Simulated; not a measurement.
# CrCl3: parallel and opposed starts

A self-consistent run ends on one state, which hangs on the start. Several orders of CrCl3 are therefore started and their energies compared.

Calculated with an electronic-structure code; LDA with U = 3.5 eV on Cr d; plane-wave spin-polarised DFT, collinear, default PAW files, self-consistent single point.

Report form: the programs' logs are mostly left out.

### 1. The starting structure

It takes space group P-1 (No. 2, triclinic). The conventional cell has a = 5.996 Å, b = 5.996 Å, c = 6.290 Å, α = 98.59°, β = 98.71°, γ = 119.95°. Cr has 6 Cl at 2.35 Å nearest. Cl has 2 Cr at 2.35 Å nearest. Nearest to Cl lie 2 Cr at 2.35 Å. Farther neighbours and most contacts between anions are not listed.

### 2. Run 1 (ferro ++)

The first start has every moment pointing the same way.

input.yaml

```yaml
crystal:
  lattice:
    - [5.9959697142, 0.0, 0.0]
    - [-2.9939539373, 5.1951073216, 0.0]
    - [-0.9521325814, -1.6335001831, 5.9990567184]
  atoms:
    - { symbol: Cr, position: [0.16669417, 0.83326796, 0.99999691], spin: 3.0 }
    - { symbol: Cr, position: [0.83330583, 0.16673204, 3.09e-06], spin: 3.0 }
    - { symbol: Cl, position: [0.07390778, 0.42990995, 0.77754879] }
    - { symbol: Cl, position: [0.5703443, 0.9256745, 0.22233403] }
    - { symbol: Cl, position: [0.78631975, 0.78664955, 0.77657974] }
    - { symbol: Cl, position: [0.21368025, 0.21335045, 0.22342026] }
    - { symbol: Cl, position: [0.4296557, 0.0743255, 0.77766597] }
    - { symbol: Cl, position: [0.92609222, 0.57009005, 0.22245121] }
magnetization:
  spin_polarized: true
kpoints:
  mp_grid: { grid: [6, 6, 6] }
hamiltonian:
  xc: lda
  hubbard:
    sites: [{ species: Cr, l: d, u_eff: 3.5 }]
    projectors: ortho-atomic
scf:
  occupations: { method: fermi_dirac, width: 0.1 }
checkpoint:
  write: ground.run
  compress: false
  write_wavefunctions: false
  write_every: 100000
```

On the command line:

```bash
$ dft run input.yaml --threads 4 --pin off --max-ram 8192MiB --backend cpu --events-out ev --progress --plain --runs-dir out
```

Elapsed: 42 s, on 4 threads of Arm Neoverse V2, shared host; peak memory 1.7 GiB; 2.7 min of CPU time.

Site moment by atom:

| atom | site moment (μB) |
| --- | --- |
| Cr1 | 2.82 |
| Cr2 | 2.82 |
| Cl3 | -0.06 |
| Cl4 | -0.06 |
| Cl5 | -0.06 |
| Cl6 | -0.06 |
| Cl7 | -0.06 |
| Cl8 | -0.06 |

The run ends ferromagnetic, with moments up to 2.82 μB.

### 3. Start 2: antiferro +−

Opposed moments come next; the k mesh has the same density, so that energies compare.

The shells start from the occupation matrices of the lowest run so far, in the hope that the orders share one orbital state.

input.yaml

```yaml
crystal:
  lattice:
    - [5.9959697142, 0.0, 0.0]
    - [-2.9939539373, 5.1951073216, 0.0]
    - [-0.9521325814, -1.6335001831, 5.9990567184]
  atoms:
    - { symbol: Cr, position: [0.16669417, 0.83326796, 0.99999691], spin: 3.0 }
    - { symbol: Cr, position: [0.83330583, 0.16673204, 3.09e-06], spin: -3.0 }
    - { symbol: Cl, position: [0.07390778, 0.42990995, 0.77754879] }
    - { symbol: Cl, position: [0.5703443, 0.9256745, 0.22233403] }
    - { symbol: Cl, position: [0.78631975, 0.78664955, 0.77657974] }
    - { symbol: Cl, position: [0.21368025, 0.21335045, 0.22342026] }
    - { symbol: Cl, position: [0.4296557, 0.0743255, 0.77766597] }
    - { symbol: Cl, position: [0.92609222, 0.57009005, 0.22245121] }
magnetization:
  spin_polarized: true
kpoints:
  mp_grid: { grid: [6, 6, 6] }
hamiltonian:
  xc: lda
  hubbard:
    occupation_matrices:
      a0_more:
        matrix:
          - [0.9875, 0.0003, 0.0007, -0.0003, 0.0005]
          - [0.0003, 0.6167, 0.0008, 0.2606, -0.0004]
          - [0.0007, 0.0008, 0.6175, -0.0002, -0.2607]
          - [-0.0003, 0.2606, -0.0002, 0.8059, 0.0005]
          - [0.0005, -0.0004, -0.2607, 0.0005, 0.8054]
      a0_less:
        matrix:
          - [0.0706, -0.0001, -0.0002, 0.0001, -0.0002]
          - [-0.0001, 0.1841, -0.0002, -0.0764, 0.0002]
          - [-0.0002, -0.0002, 0.1839, 0.0, 0.0765]
          - [0.0001, -0.0764, 0.0, 0.1317, -0.0002]
          - [-0.0002, 0.0002, 0.0765, -0.0002, 0.1319]
      a1_more:
        matrix:
          - [0.9875, 0.0003, 0.0007, -0.0003, 0.0005]
          - [0.0003, 0.6167, 0.0008, 0.2606, -0.0004]
          - [0.0007, 0.0008, 0.6175, -0.0002, -0.2607]
          - [-0.0003, 0.2606, -0.0002, 0.8059, 0.0005]
          - [0.0005, -0.0004, -0.2607, 0.0005, 0.8054]
      a1_less:
        matrix:
          - [0.0706, -0.0001, -0.0002, 0.0001, -0.0002]
          - [-0.0001, 0.1841, -0.0002, -0.0764, 0.0002]
          - [-0.0002, -0.0002, 0.1839, 0.0, 0.0765]
          - [0.0001, -0.0764, 0.0, 0.1317, -0.0002]
          - [-0.0002, 0.0002, 0.0765, -0.0002, 0.1319]
    sites:
      - { site: 0, l: d, u_eff: 3.5, starting_ns: [{ spin: up, occupation_matrix: a0_more }, { spin: down, occupation_matrix: a0_less }] }
      - { site: 1, l: d, u_eff: 3.5, starting_ns: [{ spin: up, occupation_matrix: a1_less }, { spin: down, occupation_matrix: a1_more }] }
    projectors: ortho-atomic
scf:
  occupations: { method: fermi_dirac, width: 0.1 }
  lower_state_search: "off"
checkpoint:
  write: ground.run
  compress: false
  write_wavefunctions: false
  write_every: 100000
output:
  write_density: true
  write_potential: true
  elf: true
  volumetric_format: npy
```

The job ended after 65 s (4 threads; peak memory 1.7 GiB; 4.3 min of CPU time).

Site moment by atom:

```
atom  site moment (μB)
 Cr1              2.78
 Cr2             -2.78
 Cl3              0.00
 Cl4              0.00
 Cl5              0.00
 Cl6              0.00
 Cl7              0.00
 Cl8              0.00
```

The run ends antiferromagnetic, with moments up to 2.78 μB, 5.87 meV an atom above the first run in free energy.

Spin density in the ab plane at fractional z = 0.222, with atoms of Cl within 0.2 Å of it.

Ten even steps from '0' (-4.38 × 1e-2 e/Å³) to '9' (4.40 × 1e-2 e/Å³), each cell a mean:
```
44578863026544444
55789753244444445
56788654554444455
55666555554444555
33455555554445555
01345555554455554
13445555444455553
65544444444444457
75444444444444479
54444444544444566
34444445554444443
24554455554444321
35764555554443101
58953455545543112
67502455545653224
54214555446864344
44346764238964445
```
Columns run along a (6.0 Å), rows up along b (6.0 Å). Atoms in or near the plane, at fractional coordinates: Cl at (0.57, 0.93), Cl at (0.21, 0.21), Cl at (0.93, 0.57).

Valence density in the ab plane at fractional z = 0.222, with atoms of Cl within 0.2 Å of it. It is the smooth field of the valence electrons, not physical close to the nuclei.

Ten even steps from '0' (0.0 e/Å³) to '9' (1.7 e/Å³), each cell a mean:
```
00000013953951000
00000026946830000
00000026998410000
22100024663100001
64200011210000135
96200000000001489
96100000000003863
83100000000015945
41000000000026999
10001210000014663
00135641000012221
01479962000000000
13864951000000000
26936830000000000
27998410011221000
25763100136642000
12221001489962000
```
Columns run along a (6.0 Å), rows up along b (6.0 Å). Atoms in or near the plane, at fractional coordinates: Cl at (0.57, 0.93), Cl at (0.21, 0.21), Cl at (0.93, 0.57).

ELF in the ab plane at fractional z = 0.222, with atoms of Cl within 0.2 Å of it. It is the smooth field of the valence electrons, not physical close to the nuclei.

Ten even steps from '0' (0.01) to '9' (0.90), each cell a mean:
```
33321148954896101
01100269846984000
22210379889961001
77520379999720146
99730258986202689
89830034531027998
89720000000169964
98510000000389845
96101344100599889
52137898400489998
11589999400367764
15898998300023321
48865897100000001
79746983002332102
89878851157875213
89998511689997213
78874115998897203
```
Columns run along a (6.0 Å), rows up along b (6.0 Å). Atoms in or near the plane, at fractional coordinates: Cl at (0.57, 0.93), Cl at (0.21, 0.21), Cl at (0.93, 0.57).

### 4. Run 3 (antiferro q=(0,1/2,1/2) +−+−)

Wavevectors q are in fractions of the reciprocal vectors of the first cell as typed.

To compare like with like, the orbital state of the lowest run so far is carried over.

This order needs a doubled cell of 16 atoms.

input.yaml

```yaml
crystal:
  lattice:
    - [5.9959697142, 0.0, 0.0]
    - [-5.9879078746, 10.3902146432, 0.0]
    - [-3.9460865187, 3.5616071385, 5.9990567184]
  atoms:
    - { symbol: Cr, position: [0.16669417, 0.916635525, 0.99999691], spin: 3.0 }
    - { symbol: Cr, position: [0.16669417, 0.416635525, 0.99999691], spin: -3.0 }
    - { symbol: Cr, position: [0.83330583, 0.083364475, 3.09e-06], spin: 3.0 }
    - { symbol: Cr, position: [0.83330583, 0.583364475, 3.09e-06], spin: -3.0 }
    - { symbol: Cl, position: [0.07390778, 0.82618058, 0.77754879] }
    - { symbol: Cl, position: [0.07390778, 0.32618058, 0.77754879] }
    - { symbol: Cl, position: [0.5703443, 0.351670235, 0.22233403] }
    - { symbol: Cl, position: [0.5703443, 0.851670235, 0.22233403] }
    - { symbol: Cl, position: [0.78631975, 0.005034905, 0.77657974] }
    - { symbol: Cl, position: [0.78631975, 0.505034905, 0.77657974] }
    - { symbol: Cl, position: [0.21368025, 0.994965095, 0.22342026] }
    - { symbol: Cl, position: [0.21368025, 0.494965095, 0.22342026] }
    - { symbol: Cl, position: [0.4296557, 0.648329765, 0.77766597] }
    - { symbol: Cl, position: [0.4296557, 0.148329765, 0.77766597] }
    - { symbol: Cl, position: [0.92609222, 0.17381942, 0.22245121] }
    - { symbol: Cl, position: [0.92609222, 0.67381942, 0.22245121] }
magnetization:
  spin_polarized: true
kpoints:
  mp_grid: { grid: [6, 3, 6] }
hamiltonian:
  xc: lda
  hubbard:
    occupation_matrices:
      a0_more:
        matrix:
          - [0.9875, 0.0003, 0.0007, -0.0003, 0.0005]
          - [0.0003, 0.6167, 0.0008, 0.2606, -0.0004]
          - [0.0007, 0.0008, 0.6175, -0.0002, -0.2607]
          - [-0.0003, 0.2606, -0.0002, 0.8059, 0.0005]
          - [0.0005, -0.0004, -0.2607, 0.0005, 0.8054]
      a0_less:
        matrix:
          - [0.0706, -0.0001, -0.0002, 0.0001, -0.0002]
          - [-0.0001, 0.1841, -0.0002, -0.0764, 0.0002]
          - [-0.0002, -0.0002, 0.1839, 0.0, 0.0765]
          - [0.0001, -0.0764, 0.0, 0.1317, -0.0002]
          - [-0.0002, 0.0002, 0.0765, -0.0002, 0.1319]
      a1_more:
        matrix:
          - [0.9875, 0.0003, 0.0007, -0.0003, 0.0005]
          - [0.0003, 0.6167, 0.0008, 0.2606, -0.0004]
          - [0.0007, 0.0008, 0.6175, -0.0002, -0.2607]
          - [-0.0003, 0.2606, -0.0002, 0.8059, 0.0005]
          - [0.0005, -0.0004, -0.2607, 0.0005, 0.8054]
      a1_less:
        matrix:
          - [0.0706, -0.0001, -0.0002, 0.0001, -0.0002]
          - [-0.0001, 0.1841, -0.0002, -0.0764, 0.0002]
          - [-0.0002, -0.0002, 0.1839, 0.0, 0.0765]
          - [0.0001, -0.0764, 0.0, 0.1317, -0.0002]
          - [-0.0002, 0.0002, 0.0765, -0.0002, 0.1319]
    sites:
      - { site: 0, l: d, u_eff: 3.5, starting_ns: [{ spin: up, occupation_matrix: a0_more }, { spin: down, occupation_matrix: a0_less }] }
      - { site: 1, l: d, u_eff: 3.5, starting_ns: [{ spin: up, occupation_matrix: a0_less }, { spin: down, occupation_matrix: a0_more }] }
      - { site: 2, l: d, u_eff: 3.5, starting_ns: [{ spin: up, occupation_matrix: a1_more }, { spin: down, occupation_matrix: a1_less }] }
      - { site: 3, l: d, u_eff: 3.5, starting_ns: [{ spin: up, occupation_matrix: a1_less }, { spin: down, occupation_matrix: a1_more }] }
    projectors: ortho-atomic
scf:
  occupations: { method: fermi_dirac, width: 0.1 }
  lower_state_search: "off"
checkpoint:
  write: ground.run
  compress: false
  write_wavefunctions: false
  write_every: 100000
```

Elapsed: 81 s, on 4 threads; peak memory 3.3 GiB; 5.4 min of CPU time.

Site moment by atom:

```csv
atom,site moment (μB)
Cr1,2.80
Cr2,-2.80
Cr3,2.80
Cr4,-2.80
Cl5,0.00
Cl6,0.00
Cl7,0.06
Cl8,-0.06
Cl9,-0.06
Cl10,0.06
Cl11,-0.06
Cl12,0.06
Cl13,0.06
Cl14,-0.06
Cl15,0.00
Cl16,0.00
```

The run ends antiferromagnetic, with moments up to 2.80 μB, 2.46 meV an atom above the first run in free energy.

### 5. Run 4 (antiferro q=(1/2,1/2,0) +−−+)

A self-consistent run from these starting moments shows which magnetic state they lead to.

The shells start from the occupation matrices of the lowest run so far, in the hope that the orders share one orbital state.

This order needs a doubled cell of 16 atoms.

This run holds the same structure in another cell (a 5.996 → 11.992 Å, b 11.992 → 6.000 Å, c 8.015 → 6.290 Å, α 50.9 → 107.5°, β 119.5 → 98.7°, γ 120.0 → 60.0°).

input.yaml

```yaml
crystal:
  lattice:
    - [11.9919394284, 0.0, 0.0]
    - [3.0020157769, 5.1951073216, 0.0]
    - [-0.9521325814, -1.6335001831, 5.9990567184]
  atoms:
    - { symbol: Cr, position: [0.666713105, 0.83326796, 0.99999691], spin: 3.0 }
    - { symbol: Cr, position: [0.166713105, 0.83326796, 0.99999691], spin: -3.0 }
    - { symbol: Cr, position: [0.333286895, 0.16673204, 3.09e-06], spin: -3.0 }
    - { symbol: Cr, position: [0.833286895, 0.16673204, 3.09e-06], spin: 3.0 }
    - { symbol: Cl, position: [0.821998915, 0.42990995, 0.77754879] }
    - { symbol: Cl, position: [0.321998915, 0.42990995, 0.77754879] }
    - { symbol: Cl, position: [0.8223349, 0.9256745, 0.22233403] }
    - { symbol: Cl, position: [0.3223349, 0.9256745, 0.22233403] }
    - { symbol: Cl, position: [0.9998351, 0.78664955, 0.77657974] }
    - { symbol: Cl, position: [0.4998351, 0.78664955, 0.77657974] }
    - { symbol: Cl, position: [0.0001649, 0.21335045, 0.22342026] }
    - { symbol: Cl, position: [0.5001649, 0.21335045, 0.22342026] }
    - { symbol: Cl, position: [0.1776651, 0.0743255, 0.77766597] }
    - { symbol: Cl, position: [0.6776651, 0.0743255, 0.77766597] }
    - { symbol: Cl, position: [0.178001085, 0.57009005, 0.22245121] }
    - { symbol: Cl, position: [0.678001085, 0.57009005, 0.22245121] }
magnetization:
  spin_polarized: true
kpoints:
  mp_grid: { grid: [3, 6, 6] }
hamiltonian:
  xc: lda
  hubbard:
    occupation_matrices:
      a0_more:
        matrix:
          - [0.9875, 0.0003, 0.0007, -0.0003, 0.0005]
          - [0.0003, 0.6167, 0.0008, 0.2606, -0.0004]
          - [0.0007, 0.0008, 0.6175, -0.0002, -0.2607]
          - [-0.0003, 0.2606, -0.0002, 0.8059, 0.0005]
          - [0.0005, -0.0004, -0.2607, 0.0005, 0.8054]
      a0_less:
        matrix:
          - [0.0706, -0.0001, -0.0002, 0.0001, -0.0002]
          - [-0.0001, 0.1841, -0.0002, -0.0764, 0.0002]
          - [-0.0002, -0.0002, 0.1839, 0.0, 0.0765]
          - [0.0001, -0.0764, 0.0, 0.1317, -0.0002]
          - [-0.0002, 0.0002, 0.0765, -0.0002, 0.1319]
      a1_more:
        matrix:
          - [0.9875, 0.0003, 0.0007, -0.0003, 0.0005]
          - [0.0003, 0.6167, 0.0008, 0.2606, -0.0004]
          - [0.0007, 0.0008, 0.6175, -0.0002, -0.2607]
          - [-0.0003, 0.2606, -0.0002, 0.8059, 0.0005]
          - [0.0005, -0.0004, -0.2607, 0.0005, 0.8054]
      a1_less:
        matrix:
          - [0.0706, -0.0001, -0.0002, 0.0001, -0.0002]
          - [-0.0001, 0.1841, -0.0002, -0.0764, 0.0002]
          - [-0.0002, -0.0002, 0.1839, 0.0, 0.0765]
          - [0.0001, -0.0764, 0.0, 0.1317, -0.0002]
          - [-0.0002, 0.0002, 0.0765, -0.0002, 0.1319]
    sites:
      - { site: 0, l: d, u_eff: 3.5, starting_ns: [{ spin: up, occupation_matrix: a0_more }, { spin: down, occupation_matrix: a0_less }] }
      - { site: 1, l: d, u_eff: 3.5, starting_ns: [{ spin: up, occupation_matrix: a0_less }, { spin: down, occupation_matrix: a0_more }] }
      - { site: 2, l: d, u_eff: 3.5, starting_ns: [{ spin: up, occupation_matrix: a1_less }, { spin: down, occupation_matrix: a1_more }] }
      - { site: 3, l: d, u_eff: 3.5, starting_ns: [{ spin: up, occupation_matrix: a1_more }, { spin: down, occupation_matrix: a1_less }] }
    projectors: ortho-atomic
scf:
  occupations: { method: fermi_dirac, width: 0.1 }
  lower_state_search: "off"
checkpoint:
  write: ground.run
  compress: false
  write_wavefunctions: false
  write_every: 100000
```

It took 92 s on 4 threads; peak memory 3.3 GiB; 6.1 min of CPU time.

The run ends antiferromagnetic, with moments up to 2.80 μB, 2.40 meV an atom above the first run in free energy.

### 6. Energies of the orders

Lowest of the starts tried; no proof of the ground state. Ranking, by row:

```csv
typed order,final state,order kept,energy over the lowest (meV an atom),energy (meV a magnetic atom),largest moment (μB),net moment (μB a cell),atoms
ferro ++,ferromagnetic,yes,0,0,2.815,6,8
"antiferro q=(1/2,1/2,0) +--+",antiferromagnetic,yes,2.4,9.599,2.802,0,16
"antiferro q=(0,1/2,1/2) +-+-",antiferromagnetic,yes,2.459,9.837,2.801,0,16
antiferro +-,antiferromagnetic,yes,5.869,23.48,2.783,0,8
```

### 7. Check by the couplings

Couplings from a run on the lowest state (constrained moments), the nearest shells, then any above a tenth of the largest J:

```csv
pair,distance (Å),mean J (meV),range within the shell (meV)
Cr–Cr,3.46,4.18,0.049
Cr–Cr,6.00,0.243,0.0082
Cr–Cr,6.29,0.0362,0
Cr–Cr,6.34,0.0290,0
Cr–Cr,6.92,-0.0622,0
Cr–Cr,7.18,-0.0370,0
Cr–Cr,7.27,-0.0285,0
Cr–Cr,7.93,0.0213,0
```

With E = −Σ J e·e over ordered pairs, summed pair by pair out to 11.76 Å, the orders cost (meV a magnetic atom):

| typed order | self-consistent | from the couplings |
| --- | --- | --- |
| ferro ++ | 0.0 | 0.0 |
| antiferro q=(1/2,1/2,0) +--+ | 9.6 | 9.8 |
| antiferro q=(0,1/2,1/2) +-+- | 9.8 | 10.0 |
| antiferro +- | 23.5 | 24.7 |

### 8. Outcome

```yaml
lowest_state_found: ferromagnetic (typed ferro ++)
largest_site_moment_in_that_state: 2.82 μB
net_moment_a_cell_in_that_state: 6 μB
next_state: antiferromagnetic, 9.60 meV a magnetic atom higher
```

**Reading.** Of the runs that finished, the ferromagnetic state from the start «ferro ++» lies lowest, with moments up to 2.82 μB, 9.6 meV a magnetic atom below the next, an antiferromagnetic state. The moments on Cr change by no more than 2 % between the orders, so they keep their size. The couplings rank the orders as the self-consistent runs do; the largest miss is 1.26 meV, on an order at 23.5 meV.

**Limits.** Only 4 distinct collinear end states were compared; further patterns, canted and longer-period orders are not in the ranking. The cell is a computed entry of a database, at its computed volume; whether it is the phase that this substance takes at low temperature was not checked, so the results belong to this structure alone.

[Logs and program files are shortened in this print: banners, set-up blocks, solver, clock and traceback lines can be left out without a mark of their own.]

[Logs are printed without paths, hosts, clocks, repeated set-up lines and the standing remarks that a program may print on its own settings, such as how far it seeks lower states.]

[Hosts, paths, dates, database ids (printed as entryN), source tags and the programs' standing remarks are cut or masked in the printed files.]

[Where a cell is said to come from a database of computed structures, the database is the Materials Project.]
